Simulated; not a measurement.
# Hf (P6_3/mmc, 2 atoms in the cell): free strain along c against strain, fitted and tested on a withheld row

System: Hf (P6_3/mmc, 2 atoms in the cell), 2 Hf in the cell. From the study “Hf (P6_3/mmc, 2 atoms in the cell) under biaxial strain in the (0001) plane, that of a and b”.

Method: DFT PBEsol, scalar-relativistic, plane waves, PAW; PAW set soft_1. Settings shared by all rows: cutoff 420 eV, 15×15×8 k-mesh. Spin-orbit coupling is left out, which can matter for the heavy elements here. The PAW files were made for PBE; the program adapts parts of them to the functional of the run, but their partial waves stay those of PBE, an approximation that was not tested in this session. Only the zone centre was solved, so an instability at another wavevector cannot show here.

Stress is positive in compression; energies are extrapolated to zero smearing, and E0 is that at rest; the edges not held and the atoms are relaxed in each cell; all runs use 15×15×8 k points and Methfessel-Paxton smearing of 0.2 eV.

Computed values, one withheld:

```csv
strain (%),free strain along c (%)
-4,3.241
-3,2.307
-2,1.491
-1,0.732
0,0.000
1,?
2,-1.375
3,-2.022
4,-2.659
```

Q: What free strain along c should the row at strain = 1 % hold? Fit a suitable law to the other rows.

**Law.** A free edge answers a strain in proportion at first, so a cubic holds the ratio and its change. In symbols, y = c0 + c1 x + c2 x² + c3 x³, both in %, with free strain along c in %.

**Fit.** Least squares on 8 rows gives c0 = -0.0085707, c1 = -0.70782, c2 = 0.018202 and c3 = -0.0018106.

```csv
strain (%),computed,fit,computed − fit
-4,3.241,3.2298,0.0112
-3,2.307,2.3276,-0.0206
-2,1.491,1.4944,-0.0034
-1,0.732,0.7193,0.0127
0,0.000,-0.0086,0.0086
2,-1.375,-1.3659,-0.0091
3,-2.022,-2.0171,-0.0049
4,-2.659,-2.6645,0.0055
```

At zero strain the ratio is −c1 = 0.708, the biaxial relaxation ratio of this plane.

**Prediction.** At strain = 1 % the law predicts -0.7000 %. The computed value is -0.703 %, 0.0030 below the prediction (0.4 % of it). The row lies between fitted rows, so this is an interpolation. The miss is smaller than the rms residual of the fit, 0.0108.

Measured cost of this study's runs, whether or not they are used above (PBEsol, Hf, 2 atoms, k-mesh 15×15×8, cutoff 420 eV), all on 4 threads of Intel Xeon at 2.50GHz (Skylake/Cascade Lake), shared host:

| run | runs | wall time |
| --- | --- | --- |
| cell relaxation | 10 | 27 to 44 s each |
| DFPT phonons | 9 | 67 s to 1.7 min each |

[Logs are printed without paths, hosts, clocks, repeated set-up lines and the standing remarks that a program may print on its own settings, such as how far it seeks lower states.]

[Hosts, paths, dates, database ids (printed as entryN), source tags and the programs' standing remarks are cut or masked in the printed files.]
